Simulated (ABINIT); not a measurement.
# Phonons of CsH (Fm-3m) against volume

Wanted: mode Grüneisen parameters of CsH (Fm-3m).

Calculated with ABINIT 10.8.3; DFT LDA, scalar-relativistic, plane waves, PseudoDojo norm-conserving pseudopotentials.

The database entry behind the starting cell differs from later determinations by our own check (0.1 to 0.3 % short, probably kX units), so it need not match the best structure at ambient conditions.

## Step 1: Starting point

It takes space group Fm-3m (No. 225, cubic). Conventional cell: a = 6.376 Å, b = 6.376 Å, c = 6.376 Å, α = 90.00°, β = 90.00°, γ = 90.00°. Cs has 6 H at 3.19 Å nearest. Nearest to H lie 6 Cs at 3.19 Å. Farther neighbours are not listed.

## Step 2: A probe with smearing

A first run with smearing and empty bands tells whether the crystal has a gap, which decides between fixed occupations and smearing later on.

The input, probe.abi:

```
# ground state
tolvrs 1.0d-08
prtden 1
prtwf 1

# basis, mesh and filling
ecut 31.0
ngkpt 6 6 6
nshiftk 1
shiftk 0.0 0.0 0.0
istwfk *1
occopt 7
tsmear 0.005
nband 11
nstep 100
diemac 9.0
prtebands 0
prtgsr 0

# cell and atoms
acell 3*1.0 Angstrom
rprim 
    -3.188 0.0 3.188
    0.0 3.188 3.188
    -3.188 3.188 0.0
ntypat 2
znucl 55 1
natom 2
typat 1 2
xred 
    0.0 0.0 0.0
    0.5 0.5 0.5
pp_dirpath "./pseudo"
pseudos "Cs.upf, H.upf"
```

Started as:

```sh
OMP_NUM_THREADS=1 mpirun -n 4 abinit probe.abi > probe.log
```

Numbers of over 12 decimals in the logs are rounded to 6 here.

probe.abo, the main output file:

```text
[banners, grids, parts of the stress and lines that vanish by symmetry left out]
- input  file    -> probe.abi
- output file    -> probe.abo
- root for input  files -> probei
[...]
Symmetries : space group Fm -3 m (#225); Bravais cF (face-center cubic)
[...]
mpw =        3647          nfft =       91125          nkpt =          16
[...]
== DATASET  1 ==================================================================
[...]
cutoff_energies: {ecut:  31.0, pawecutdg:  -1.0, }
[...]
ETOT  1  -23.995592989667    -2.400E+01 1.532E-02 2.163E+02
 ETOT  2  -24.026052951772    -3.046E-02 2.079E-03 4.253E+00
 ETOT  3  -24.026912905560    -8.600E-04 1.836E-03 2.646E-01
 ETOT  4  -24.026934083867    -2.118E-05 1.128E-03 1.638E-04
 ETOT  5  -24.026934165420    -8.155E-08 2.542E-04 3.945E-05
 ETOT  6  -24.026934171909    -6.489E-09 1.918E-04 2.819E-07
 ETOT  7  -24.026934172048    -1.384E-10 3.772E-05 4.090E-08
 ETOT  8  -24.026934172058    -1.006E-11 3.505E-05 3.533E-09
 At SCF step    8       vres2   =  3.53E-09 < tolvrs=  1.00E-08 =>converged.
[...]
sigma(1 1)=  4.36770188E-05  sigma(3 2)=  0.00000000E+00
  sigma(2 2)=  4.36770188E-05  sigma(3 1)=  0.00000000E+00
  sigma(3 3)=  4.36770188E-05  sigma(2 1)=  0.00000000E+00
[...]
convergence: {deltae: -1.006E-11, res2:  3.533E-09, residm:  3.505E-05, diffor: null, }
etotal    :  -2.40269342E+01
[...]
sigma(1 1)=  4.36770188E-05  sigma(3 2)=  0.00000000E+00
  sigma(2 2)=  4.36770188E-05  sigma(3 1)=  0.00000000E+00
  sigma(3 3)=  4.36770188E-05  sigma(2 1)=  0.00000000E+00
[...]
- sigma(1 1)=  1.28502226E+00  sigma(3 2)=  0.00000000E+00
- sigma(2 2)=  1.28502226E+00  sigma(3 1)=  0.00000000E+00
- sigma(3 3)=  1.28502226E+00  sigma(2 1)=  0.00000000E+00
[...]
fcart     -0.0000000000E+00 -0.0000000000E+00 -0.0000000000E+00
           strten      4.3677018809E-05  4.3677018809E-05  4.3677018809E-05
================================================================================

[key lines of the parts left out:]
pressure_GPa:  -1.2850E+00
```

It took 8.1 s on 4 MPI ranks of Arm Neoverse V1, shared host; 32 s of CPU time.

This step gave:

| Item | Value |
| --- | --- |
| volume per atom | 32.40 Å³ |
| pressure | -1.285 GPa |
| gap on the k-mesh | 1.956 eV |

A gap of 2.0 eV opens on this mesh, so the crystal is taken as an insulator; the printed pressure holds the stress of the finite basis too.

## Step 3: Relaxation

The harmonic expansion needs vanishing forces, and a free crystal bears no stress, so cell and atoms are brought to rest. Stress is more sensitive to the basis than forces are: the last 3 Ha under the cutoff are smoothed with ecutsm, and the cutoff is raised above that of the later runs.

The input, relax.abi:

```
# relaxation
ionmov 2
optcell 2
dilatmx 1.08
ntime 40
tolmxf 1.0d-05
tolvrs 1.0d-14
prtwf 0
prtden 0
chksymtnons 0

# basis, mesh and filling
ecut 39.0
ecutsm 3.0
ngkpt 6 6 6
nshiftk 1
shiftk 0.0 0.0 0.0
istwfk *1
occopt 1
nband 5
nstep 100
diemac 9.0
prtebands 0
prtgsr 0

# cell and atoms
acell 3*1.0 Angstrom
rprim 
    -3.188 0.0 3.188
    0.0 3.188 3.188
    -3.188 3.188 0.0
ntypat 2
znucl 55 1
natom 2
typat 1 2
xred 
    0.0 0.0 0.0
    0.5 0.5 0.5
pp_dirpath "./pseudo"
pseudos "Cs.upf, H.upf"
```

Started as:

```sh
OMP_NUM_THREADS=1 mpirun -n 4 abinit relax.abi > relax.log
```

relax.abo, the main output file:

```text
[banners, grids, parts of the stress and lines that vanish by symmetry left out]
- input  file    -> relax.abi
- output file    -> relax.abo
- root for input  files -> relaxi
[...]
Symmetries : space group Fm -3 m (#225); Bravais cF (face-center cubic)
[...]
mpw =        6435          nfft =      157464          nkpt =          16
[...]
== DATASET  1 ==================================================================
[...]
cutoff_energies: {ecut:  39.0, pawecutdg:  -1.0, }
[...]
ETOT  1  -23.998804082838    -2.400E+01 1.089E-02 3.635E+02
 ETOT  2  -24.026192152704    -2.739E-02 1.345E-05 6.141E+00
 ETOT  3  -24.026964218657    -7.721E-04 6.502E-06 5.133E-01
 ETOT  4  -24.026986627001    -2.241E-05 6.195E-07 4.750E-04
 ETOT  5  -24.026986682729    -5.573E-08 1.414E-08 1.032E-04
[...]
At SCF step   13       vres2   =  1.54E-15 < tolvrs=  1.00E-14 =>converged.
[...]
sigma(1 1)=  4.28934389E-05  sigma(3 2)=  0.00000000E+00
  sigma(2 2)=  4.28934389E-05  sigma(3 1)=  0.00000000E+00
  sigma(3 3)=  4.28934389E-05  sigma(2 1)=  0.00000000E+00
[...]
convergence: {deltae: -1.172E-13, res2:  1.537E-15, residm:  1.327E-17, diffor: null, }
etotal    :  -2.40269867E+01
[...]
ETOT  1  -24.027051137919    -2.403E+01 1.052E-04 1.806E-01
[...]
At SCF step   10       vres2   =  2.27E-15 < tolvrs=  1.00E-14 =>converged.
[...]
sigma(1 1)=  4.19705968E-05  sigma(3 2)=  0.00000000E+00
  sigma(2 2)=  4.19705968E-05  sigma(3 1)=  0.00000000E+00
  sigma(3 3)=  4.19705968E-05  sigma(2 1)=  0.00000000E+00
[...]
convergence: {deltae: -2.736E-13, res2:  2.271E-15, residm:  1.360E-17, diffor: null, }
etotal    :  -2.40270582E+01
[...]
ETOT  1  -24.019826465382    -2.402E+01 2.757E-02 2.245E+02
[...]
At SCF step   13       vres2   =  4.54E-15 < tolvrs=  1.00E-14 =>converged.
[...]
sigma(1 1)= -9.01172466E-06  sigma(3 2)=  0.00000000E+00
  sigma(2 2)= -9.01172466E-06  sigma(3 1)=  0.00000000E+00
  sigma(3 3)= -9.01172466E-06  sigma(2 1)=  0.00000000E+00
[...]
convergence: {deltae: -5.720E-13, res2:  4.542E-15, residm:  5.873E-18, diffor: null, }
etotal    :  -2.40282712E+01
[...]
ETOT  1  -24.028090363921    -2.403E+01 7.456E-08 5.565E+00
[...]
At SCF step   11       vres2   =  3.53E-15 < tolvrs=  1.00E-14 =>converged.
[...]
sigma(1 1)=  1.21261789E-06  sigma(3 2)=  0.00000000E+00
  sigma(2 2)=  1.21261789E-06  sigma(3 1)=  0.00000000E+00
  sigma(3 3)=  1.21261789E-06  sigma(2 1)=  0.00000000E+00
[...]
convergence: {deltae:  3.375E-13, res2:  3.530E-15, residm:  1.540E-17, diffor: null, }
etotal    :  -2.40283062E+01
[...]
ETOT  1  -24.028303753621    -2.403E+01 2.565E-04 8.163E-02
[...]
ETOT  9  -24.028306903703    -1.190E-12 4.381E-17 2.372E-13
 ETOT 10  -24.028306903702     1.023E-12 5.128E-18 2.583E-16
 At SCF step   10       vres2   =  2.58E-16 < tolvrs=  1.00E-14 =>converged.
[...]
sigma(1 1)=  2.56397699E-08  sigma(3 2)=  0.00000000E+00
  sigma(2 2)=  2.56397699E-08  sigma(3 1)=  0.00000000E+00
  sigma(3 3)=  2.56397699E-08  sigma(2 1)=  0.00000000E+00
[...]
convergence: {deltae:  1.023E-12, res2:  2.583E-16, residm:  5.128E-18, diffor: null, }
etotal    :  -2.40283069E+01
[...]
At Broyd/MD step   5, gradients are converged :
[...]
sigma(1 1)=  2.56397699E-08  sigma(3 2)=  0.00000000E+00
  sigma(2 2)=  2.56397699E-08  sigma(3 1)=  0.00000000E+00
  sigma(3 3)=  2.56397699E-08  sigma(2 1)=  0.00000000E+00
[...]
- sigma(1 1)=  7.54348074E-04  sigma(3 2)=  0.00000000E+00
- sigma(2 2)=  7.54348074E-04  sigma(3 1)=  0.00000000E+00
- sigma(3 3)=  7.54348074E-04  sigma(2 1)=  0.00000000E+00
[...]
fcart     -0.0000000000E+00 -0.0000000000E+00 -0.0000000000E+00
           strten      2.5639769881E-08  2.5639769881E-08  2.5639769880E-08
================================================================================

[key lines of the parts left out:]
pressure_GPa:  -7.5435E-04
Total energy (etotal) [Ha]= -2.40283069037023E+01
```

Wall time 33 s (4 MPI ranks); 2.2 min of CPU time.

The steps of the relaxation:

```csv
step,energy less that of the first step (eV),largest force (eV/Å),volume (Å³)
1,0.0000,0.0000,64.80
2,-0.0019,0.0000,64.55
3,-0.0350,0.0000,55.40
4,-0.0359,0.0000,56.77
5,-0.0359,0.0000,56.60
```

```csv
"conventional cell, symmetrised",before,after,change
a (Å),6.376,6.095,-4.4 %
b (Å),6.376,6.095,-4.4 %
c (Å),6.376,6.095,-4.4 %
volume (Å³/atom),32.40,28.30,-12.7 %
```

Final coordinates:

```xyz
2
Lattice="-3.0474 0.0000 3.0474 0.0000 3.0474 3.0474 -3.0474 3.0474 0.0000" Properties=species:S:1:pos:R:3 pbc="T T T"
Cs    0.0000    0.0000    0.0000
H    -3.0474    3.0474    3.0474
```

Numbers from this step:

* volume per atom: 28.30 Å³
* pressure: -7.54e-4 GPa

The volume changes by -12.7 % in this run and stands -12.7 % from the first cell.

## Step 4: Self-consistent run for the response

First-order wavefunctions inherit every error of the ground state, hence the very tight tolvrs.

The input, gs.abi:

```
# ground state
tolvrs 1.0d-16
prtden 1
prtwf 1

# basis, mesh and filling
ecut 31.0
ngkpt 6 6 6
nshiftk 1
shiftk 0.0 0.0 0.0
istwfk *1
occopt 1
nband 5
nstep 100
diemac 9.0
prtebands 0
prtgsr 0

# cell and atoms
acell 3*1.0 Angstrom
rprim 
    -3.047395585 0.0 3.047395585
    0.0 3.047395585 3.047395585
    -3.047395585 3.047395585 0.0
ntypat 2
znucl 55 1
natom 2
typat 1 2
xred 
    0.0 0.0 0.0
    0.5 0.5 0.5
pp_dirpath "./pseudo"
pseudos "Cs.upf, H.upf"
```

Started as:

```sh
OMP_NUM_THREADS=1 mpirun -n 4 abinit gs.abi > gs.log
```

gs.abo, the main output file:

```text
[banners, grids, parts of the stress and lines that vanish by symmetry left out]
- input  file    -> gs.abi
- output file    -> gs.abo
- root for input  files -> gsi
[...]
Symmetries : space group Fm -3 m (#225); Bravais cF (face-center cubic)
[...]
mpw =        3164          nfft =       91125          nkpt =          16
[...]
== DATASET  1 ==================================================================
[...]
cutoff_energies: {ecut:  31.0, pawecutdg:  -1.0, }
[...]
ETOT  1  -24.002536952310    -2.400E+01 1.022E-02 2.345E+02
 ETOT  2  -24.027524800493    -2.499E-02 1.602E-05 3.959E+00
 ETOT  3  -24.028237773863    -7.130E-04 1.005E-05 2.187E-01
 ETOT  4  -24.028253409711    -1.564E-05 6.757E-07 1.667E-04
 ETOT  5  -24.028253466074    -5.636E-08 3.050E-08 3.432E-05
[...]
ETOT 13  -24.028253470397    -1.009E-12 6.449E-18 5.974E-15
 ETOT 14  -24.028253470397    -4.263E-14 1.073E-18 3.721E-18
 At SCF step   14       vres2   =  3.72E-18 < tolvrs=  1.00E-16 =>converged.
[...]
sigma(1 1)=  9.48459906E-07  sigma(3 2)=  0.00000000E+00
  sigma(2 2)=  9.48459906E-07  sigma(3 1)=  0.00000000E+00
  sigma(3 3)=  9.48459906E-07  sigma(2 1)=  0.00000000E+00
[...]
convergence: {deltae: -4.263E-14, res2:  3.721E-18, residm:  1.073E-18, diffor: null, }
etotal    :  -2.40282535E+01
[...]
sigma(1 1)=  9.48459906E-07  sigma(3 2)=  0.00000000E+00
  sigma(2 2)=  9.48459906E-07  sigma(3 1)=  0.00000000E+00
  sigma(3 3)=  9.48459906E-07  sigma(2 1)=  0.00000000E+00
[...]
- sigma(1 1)=  2.79046538E-02  sigma(3 2)=  0.00000000E+00
- sigma(2 2)=  2.79046538E-02  sigma(3 1)=  0.00000000E+00
- sigma(3 3)=  2.79046538E-02  sigma(2 1)=  0.00000000E+00
[...]
fcart     -0.0000000000E+00 -0.0000000000E+00 -0.0000000000E+00
           strten      9.4845990601E-07  9.4845990601E-07  9.4845990601E-07
================================================================================

[key lines of the parts left out:]
pressure_GPa:  -2.7905E-02
```

The job ended after 6.5 s (4 MPI ranks; 26 s of CPU time).

Numbers from this step:

| Property | Result |
| --- | --- |
| pressure | -0.02790 GPa |

The cell stands at -0.028 GPa, close enough for phonons.

## Step 5: The gap at rest

Empty bands on the ground state's density check that the gap assumed so far is there in this cell.

The input, gap.abi:

```
# empty bands on the ground state's density
iscf -2
getden_filepath "gso_DEN"
tolwfr 1.0d-12
nbdbuf 2
prtwf 0

# basis, mesh and filling
ecut 31.0
ngkpt 6 6 6
nshiftk 1
shiftk 0.0 0.0 0.0
istwfk *1
occopt 1
nband 9
nstep 100
diemac 9.0
prtebands 0
prtgsr 0

# cell and atoms
acell 3*1.0 Angstrom
rprim 
    -3.047395585 0.0 3.047395585
    0.0 3.047395585 3.047395585
    -3.047395585 3.047395585 0.0
ntypat 2
znucl 55 1
natom 2
typat 1 2
xred 
    0.0 0.0 0.0
    0.5 0.5 0.5
pp_dirpath "./pseudo"
pseudos "Cs.upf, H.upf"
```

Started as:

```sh
OMP_NUM_THREADS=1 mpirun -n 4 abinit gap.abi > gap.log
```

gap.abo, the main output file:

```text
[banners, grids, parts of the stress and lines that vanish by symmetry left out]
- input  file    -> gap.abi
- output file    -> gap.abo
- root for input  files -> gapi
[...]
Symmetries : space group Fm -3 m (#225); Bravais cF (face-center cubic)
[...]
mpw =        3164          nfft =       91125          nkpt =          16
[...]
== DATASET  1 ==================================================================
[...]
cutoff_energies: {ecut:  31.0, pawecutdg:  -1.0, }
[...]
-outvars: echo values of variables after computation
            acell      1.8897261259E+00  1.8897261259E+00  1.8897261259E+00 Bohr
================================================================================
```

It took 6.2 s on 4 MPI ranks.

This step gave:

| Quantity | Value |
| --- | --- |
| gap on the k-mesh | 1.751 eV |

In this cell the gap on the mesh is 1.8 eV, direct, so fixed occupations hold.

## Step 6: Zone-centre response

The derivative of the wavefunctions by k comes first, since the response to a field is built on it; then the field and the displacements that symmetry doesn't supply are solved at q = 0.

It reads the wavefunctions written in step 4.

The input, dfpt_gamma.abi:

```
ndtset 2

# common to the responses
getwfk_filepath "gso_WFK"
kptopt 2
nqpt 1
qpt 0.0 0.0 0.0
asr 0
chneut 0

# d/dk
rfelfd1 2
rfdir1 1 1 1
iscf1 -3
tolwfr1 1.0d-20

# displacements, field
rfphon2 1
rfatpol2 1 2
rfdir2 1 1 1
rfelfd2 3
getddk2 1
tolvrs2 1.0d-10
prtwf2 0

# basis, mesh and filling
ecut 31.0
ngkpt 6 6 6
nshiftk 1
shiftk 0.0 0.0 0.0
istwfk *1
occopt 1
nband 5
nstep 100
diemac 9.0
prtebands 0
prtgsr 0

# cell and atoms
acell 3*1.0 Angstrom
rprim 
    -3.047395585 0.0 3.047395585
    0.0 3.047395585 3.047395585
    -3.047395585 3.047395585 0.0
ntypat 2
znucl 55 1
natom 2
typat 1 2
xred 
    0.0 0.0 0.0
    0.5 0.5 0.5
pp_dirpath "./pseudo"
pseudos "Cs.upf, H.upf"
```

Started as:

```sh
OMP_NUM_THREADS=1 mpirun -n 4 abinit dfpt_gamma.abi > dfpt_gamma.log
```

dfpt_gamma.abo, the main output file:

```text
[banners, grids, parts of the stress and lines that vanish by symmetry left out]
- input  file    -> dfpt_gamma.abi
- output file    -> dfpt_gamma.abo
- root for input  files -> dfpt_gammai
[...]
DATASET    1 : space group Fm -3 m (#225); Bravais cF (face-center cubic)
[...]
nfft =       91125          nkpt =         112
[...]
DATASET    2 : space group Fm -3 m (#225); Bravais cF (face-center cubic)
[...]
nfft =       91125          nkpt =         112
[...]
== DATASET  1 ==================================================================
[...]
cutoff_energies: {ecut:  31.0, pawecutdg:  -1.0, }
[...]
-  1.00000   1.00000  180309                  znucl, zion, pspdat
[...]
Perturbation : derivative vs k along direction   1
[...]
-ETOT  1  -10.151744485104     -1.015E+01 8.486E-02 0.000E+00
 ETOT  2  -10.157700079405     -5.956E-03 4.817E-04 0.000E+00
 ETOT  3  -10.157857858125     -1.578E-04 2.670E-05 0.000E+00
 ETOT  4  -10.157864502262     -6.644E-06 1.422E-06 0.000E+00
 ETOT  5  -10.157864837957     -3.357E-07 1.143E-07 0.000E+00
[...]
At SCF step   17   max residual=  9.99E-21 < tolwfr=  1.00E-20 =>converged.
[...]
Perturbation : derivative vs k along direction   2
[...]
-ETOT  1  -10.151753491345     -1.015E+01 8.486E-02 0.000E+00
[...]
At SCF step   17   max residual=  9.99E-21 < tolwfr=  1.00E-20 =>converged.
[...]
Perturbation : derivative vs k along direction   3
[...]
-ETOT  1  -10.151744484713     -1.015E+01 8.486E-02 0.000E+00
[...]
At SCF step   17   max residual=  9.99E-21 < tolwfr=  1.00E-20 =>converged.
[...]
1        1       1.9532408504   -0.0000000000
     1        2      -0.9766204252    0.0000000000
     1        3      -0.9766204252    0.0000000000
     2        1      -0.9766204252    0.0000000000
     2        2       1.9532408504   -0.0000000000
     2        3       0.9766204252    0.0000000000
     3        1      -0.9766204252    0.0000000000
     3        2       0.9766204252    0.0000000000
     3        3       1.9532408504    0.0000000000
[...]
== DATASET  2 ==================================================================
[...]
cutoff_energies: {ecut:  31.0, pawecutdg:  -1.0, }
[...]
Perturbation : displacement of atom   1   along direction   1
[...]
-ETOT  1  0.862308     -6.194E+02 3.075E+00 5.049E+01
[...]
At SCF step   10       vres2   =  6.73E-12 < tolvrs=  1.00E-10 =>converged.
[...]
Perturbation : displacement of atom   2   along direction   1
[...]
-ETOT  1  0.774998     -6.263E+01 2.691E-01 1.348E+03
[...]
At SCF step   10       vres2   =  5.13E-11 < tolvrs=  1.00E-10 =>converged.
[...]
Perturbation : homogeneous electric field along direction   1
[...]
-ETOT  1  -66.681960924270     -6.668E+01 5.732E+00 1.967E+04
[...]
ETOT 10  -71.757797701634     -1.662E-10 1.737E-11 2.176E-09
 ETOT 11  -71.757797701644     -9.663E-12 1.288E-12 1.751E-11
 At SCF step   11       vres2   =  1.75E-11 < tolvrs=  1.00E-10 =>converged.
[...]
Dielectric tensor, in cartesian coordinates,
[...]
1    4   1    4         3.6442363237        -0.0000000000
   1    4   2    4        -0.0000000000        -0.0000000000
   1    4   3    4        -0.0000000000        -0.0000000000
   2    4   1    4        -0.0000000000        -0.0000000000
   2    4   2    4         3.6442363237        -0.0000000000
   2    4   3    4         0.0000000000        -0.0000000000
   3    4   1    4        -0.0000000000        -0.0000000000
   3    4   2    4         0.0000000000        -0.0000000000
   3    4   3    4         3.6442363237        -0.0000000000
  Effective charges, in cartesian coordinates,
[...]
1    1   1    4         1.1545528151         0.0000000000
   2    1   1    4         0.0000000000         0.0000000000
   3    1   1    4        -0.0000000000         0.0000000000
   1    2   1    4        -1.1588768308         0.0000000000
   2    2   1    4         0.0000000000         0.0000000000
[...]
Effective charges, in cartesian coordinates,
[...]
2    4   1    2         0.0000000000         0.0000000000
   3    4   1    2         0.0000000000         0.0000000000
   1    4   2    2        -0.0000000000         0.0000000000
   2    4   2    2        -1.1588768510         0.0000000000
   3    4   2    2         0.0000000000         0.0000000000
   1    4   3    2         0.0000000000         0.0000000000
   2    4   3    2         0.0000000000         0.0000000000
   3    4   3    2        -1.1588768510         0.0000000000
  Phonon wavevector (reduced coordinates) :  0.00000  0.00000  0.00000
 Phonon energies in Hartree :
[...]
Phonon frequencies in cm-1    :
-  7.775870E-02  7.775926E-02  7.776097E-02  4.522323E+02  4.522323E+02
-  4.522323E+02
  Phonon at Gamma, with non-analyticity in the
[...]
Phonon energies in Hartree :
[...]
Phonon frequencies in cm-1    :
-  7.775870E-02  7.775926E-02  1.379456E-01  4.522323E+02  4.522323E+02
-  7.244092E+02
  Phonon at Gamma, with non-analyticity in the
[...]
Phonon energies in Hartree :
[...]
Phonon frequencies in cm-1    :
-  7.775870E-02  7.776097E-02  1.379447E-01  4.522323E+02  4.522323E+02
-  7.244092E+02
  Phonon at Gamma, with non-analyticity in the
[...]
Phonon energies in Hartree :
[...]
Phonon frequencies in cm-1    :
-  7.775926E-02  7.776097E-02  1.379443E-01  4.522323E+02  4.522323E+02
-  7.244092E+02
[...]
fcart2     0.0000000000E+00  0.0000000000E+00  0.0000000000E+00
           strten2     0.0000000000E+00  0.0000000000E+00  0.0000000000E+00
================================================================================
```

Run time: 2.1 min. Hardware: 4 MPI ranks; 8.5 min of CPU time.

This step gave:

- miss of the charge sum rule: 0.004324 e
- largest acoustic frequency at the zone centre before the sum rule: 0.08 cm⁻¹
- highest optical zone-centre mode (no LO-TO term): 452.2 cm⁻¹
- lowest optical zone-centre mode: 452.2 cm⁻¹
- mean high-frequency dielectric constant: 3.644
- largest Born charge in size (third of the trace): 1.159 e

Born charge (rows field, columns displacement), before the sum rule (e), principal values of the symmetric part by kind of site:

```csv
atom,atoms with these values,low,middle,high,mean
Cs1,1,1.15,1.15,1.15,1.15
H2,1,-1.16,-1.16,-1.16,-1.16
```

In full for Cs1:

```
1.15 0.00 0.00
0.00 1.15 0.00
0.00 0.00 1.15
```

High-frequency dielectric tensor:

```
3.64 0.00 0.00
0.00 3.64 0.00
0.00 0.00 3.64
```

The acoustic modes at Γ come out as far as 0.1 cm⁻¹ from zero, where they should vanish, a small numerical error; the Born charges miss their sum rule by 0.0043 e, which is good.

(Part 1 of 5 ends here.)

[Host names and launcher messages were left out of these logs when they were recorded.]

[Logs are printed without paths, hosts, clocks, repeated set-up lines and the standing remarks that a program may print on its own settings, such as how far it seeks lower states.]

[Hosts, paths, dates, database ids (printed as entryN), source tags and the programs' standing remarks are cut or masked in the printed files.]
